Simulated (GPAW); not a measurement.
# Optical spectrum of SiC (Moissanite 3C), level by level, part 2 of 2

Settings are changed, step by step, from a base run on SiC (Moissanite 3C).

GPAW 26.7.0; DFT, revPBE, plane-wave PAW (GPAW data sets), scalar-relativistic, RPA, optical limit.

So far, electronic dielectric constant ε∞, mean over x, y and z (by symmetry where fewer were run): step 4 (dielectric function, RPA) 6.60.

## (6) Tetrahedron sum (continued)

The Im ε has structure finer than the step of the table below, so its rows give means over 0.5 eV, whole bins alone (the curve runs from 0 to 26.8 eV). Peaks (eV: height): base run 6.93: 19.7, 8.33: 13.0; tetrahedron sum 6.93: 20.9, 8.33: 11.9.

The runs together. Table of Im ε by photon energy; means over each step:

```csv
photon energy (eV),base run,tetrahedron sum
0.5,0.0155,0.0150
1.0,0.0321,0.0309
1.5,0.0512,0.0491
2.0,0.0744,0.0712
2.5,0.105,0.1000
3.0,0.149,0.141
3.5,0.222,0.204
4.0,0.376,0.326
4.5,1.10,0.756
5.0,2.77,2.44
5.5,5.32,4.75
6.0,8.44,7.95
6.5,14.5,13.8
7.0,17.8,19.0
7.5,10.2,10.7
8.0,10.7,9.62
8.5,11.1,11.4
9.0,9.00,9.50
9.5,7.78,7.82
10.0,6.38,6.47
10.5,4.85,5.04
11.0,3.39,4.04
11.5,3.46,3.35
12.0,3.37,3.01
12.5,2.36,2.67
13.0,2.07,2.25
13.5,1.91,1.92
14.0,1.72,1.70
14.5,1.52,1.55
15.0,1.37,1.42
15.5,1.18,1.27
16.0,1.13,1.09
16.5,0.862,0.869
17.0,0.682,0.722
17.5,0.638,0.633
18.0,0.569,0.571
18.5,0.539,0.536
19.0,0.435,0.459
19.5,0.368,0.379
20.0,0.344,0.334
20.5,0.289,0.300
21.0,0.258,0.263
21.5,0.232,0.233
22.0,0.239,0.243
22.5,0.289,0.277
23.0,0.259,0.260
23.5,0.249,0.259
24.0,0.256,0.267
24.5,0.257,0.252
25.0,0.200,0.202
25.5,0.169,0.173
26.0,0.159,0.155
26.5,0.117,0.119
```

ε∞ goes from 6.60 to 6.55, the main peak hardly moves (6.922 to 6.912 eV) and the centre of weight of the strongest loss peak goes from 22.7 to 22.9 eV, at about the same cost with the bands' step included (this step alone took 7.7 s, against 4.8 s).

## (7) Fewer bands

Transitions reach only as high as the empty bands summed, and the bands left out also lower the static response.

df.py reads:

```python
from gpaw.response.df import DielectricFunction

df = DielectricFunction('full.gpw', frequencies={'type': 'nonlinear', 'domega0': 0.03, 'omega2': 8},
                        ecut=80,
                        eta=0.15,
                        nbands=8,
                        txt='df.txt')
for direction in ['x']:
    df.get_dielectric_function(xc='RPA', direction=direction, filename=f'df_{direction}.csv')
```

Command:

```console
$ OMP_NUM_THREADS=1 python df.py
```

What it wrote:

```text
Using integrator: PointIntegrator
NonLinearFrequencyDescriptor(from 0.000 to 29.679 eV, 391 points)
Nonperiodic BCs:  [False False False]
Using integrator: PointIntegrator
NonLinearFrequencyDescriptor(from 0.000 to 29.679 eV, 391 points)
Nonperiodic BCs:  [False False False]

Calculating chi0 body with:
    Ground state adapter containing:
    Number of spins: 1
    Number of kpoints: 4096
    Number of irreducible kpoints: 145
    Number of completely occupied states: 4
    Number of partially occupied states: 4

    Linear response parametrization:
    q_c: [0.0, 0.0, 0.0]
[...]
Calculating chi0 optical extensions with:
    Ground state adapter containing:
    Number of spins: 1
    Number of kpoints: 4096
    Number of irreducible kpoints: 145
    Number of completely occupied states: 4
    Number of partially occupied states: 4

    Linear response parametrization:
    Number of frequency points: 391
    Planewave cutoff: 80.0
    Number of bands: 8
    Number of planewaves: 27
    Broadening (eta): 0.15
Integrating chi0 head and wings.

Symmetries of q_c:
    Direct symmetries (Uq -> q): 24
    Indirect symmetries (TUq -> q): 24
In total 48 allowed symmetries.

145 groups of equivalent kpoints. 96.4599609375% reduction.

Integral kind: spectral function wings
```

Wall time 4 s (1 thread of Arm Neoverse V1, shared host); peak memory 0.21 GiB.

Read-outs, printed or worked out from the files:

| Item | Value |
| --- | --- |
| electronic dielectric constant ε∞, mean over x, y and z (by symmetry where fewer were run) | 6.483 |
| main peak of Im epsilon, first axis | 6.925 eV |

The runs together. The Im ε by photon energy; read off at these points:

```csv
photon energy (eV),base run,fewer bands
0.00,0,0
0.50,0.0155,0.0154
1.00,0.0320,0.0320
1.50,0.0510,0.0508
2.00,0.0741,0.0739
2.50,0.105,0.104
3.00,0.148,0.148
3.50,0.219,0.218
4.00,0.363,0.361
4.50,1.03,1.02
5.00,2.67,2.65
5.50,5.40,5.37
6.00,8.54,8.48
6.50,15.0,15.0
6.93,19.7,19.7
7.00,19.3,19.3
7.50,9.93,9.94
8.00,9.79,9.78
8.33,13.0,13.0
8.50,11.1,11.2
9.00,9.20,9.31
9.50,7.76,7.99
10.00,6.28,6.57
10.50,4.73,5.14
11.00,3.36,3.70
11.50,3.58,3.86
12.00,3.53,3.53
12.50,2.27,2.07
13.00,2.03,1.80
13.50,1.92,-
14.00,1.75,-
14.50,1.52,-
15.00,1.36,-
15.50,1.15,-
16.00,1.14,-
16.50,0.858,-
17.00,0.681,-
17.50,0.651,-
18.00,0.567,-
18.50,0.548,-
19.00,0.445,-
19.50,0.370,-
20.00,0.348,-
20.50,0.288,-
21.00,0.255,-
21.50,0.230,-
22.00,0.232,-
22.50,0.299,-
23.00,0.257,-
23.50,0.242,-
24.00,0.253,-
24.50,0.264,-
25.00,0.191,-
25.50,0.166,-
26.00,0.165,-
26.50,0.114,-
```

ε∞ goes from 6.60 to 6.48 and the main peak stays at 6.92 eV, at about the same cost with the bands' step included (this step alone took 4 s, against 4.8 s).

## (8) Runs side by side

Times include the step that made the bands; memory is that of the last step alone.

Times are for 1 thread of Arm Neoverse V1, shared host. The runs compared:

```csv
no.,run,"electronic dielectric constant ε∞, mean over x, y and z (by symmetry where fewer were run)","main peak of Im epsilon, first axis (eV)",time,memory (GiB)
1,"dielectric function, RPA",6.600,6.922,27 s,0.21
2,"long-range kernel, α = 0.35 with scissors of 0.5 eV",7.183,6.961,27 s,0.21
3,tetrahedron sum,6.547,6.912,30 s,0.22
4,fewer bands,6.483,6.925,26 s,0.21
```

## (9) Results

```
electronic dielectric constant ε∞, mean over x, y and z (by symmetry where fewer were run) (RPA) : 6.60
main peak of Im epsilon, first axis                                                              : 6.92 eV
centre of weight of the strongest loss peak in the window, first axis                            : 22.7 eV
```

**Reading.** ε∞ moves most in “long-range kernel, α = 0.35 with scissors of 0.5 eV” (+9 %) and “fewer bands” (-2 %). It changes by under 1 % in “tetrahedron sum”. On the mesh the gap is 1.35 eV and the least direct gap 4.55 eV, so on this mesh the band edges lie at different points. Across the runs of step 8 the electronic dielectric constant ε∞, mean over x, y and z (by symmetry where fewer were run) runs from 6.48 (fewer bands) to 7.18 (long-range kernel, α = 0.35 with scissors of 0.5 eV). In the base spectrum excitons and phonon-assisted transitions are missing; revPBE gaps are as a rule too small, which pulls the onset down and ε∞ up. Long-range and bootstrap kernels model the attraction of electron and hole only roughly. The sum runs over mesh points, so small or evenly spaced maxima can still be ripples of the mesh. The curves end at 27 eV, about where the summed bands run out. Besides steps told in other documents, this task had 2 runs with a known fault of program or setting; those not told in a step above aren't shown.

[Machine, clock and banner lines and Python warnings are left out of the logs.]

[Logs are printed without paths, hosts, clocks, repeated set-up lines and the standing remarks that a program may print on its own settings, such as how far it seeks lower states.]

[Hosts, paths, dates, database ids (printed as entryN), source tags and the programs' standing remarks are cut or masked in the printed files.]
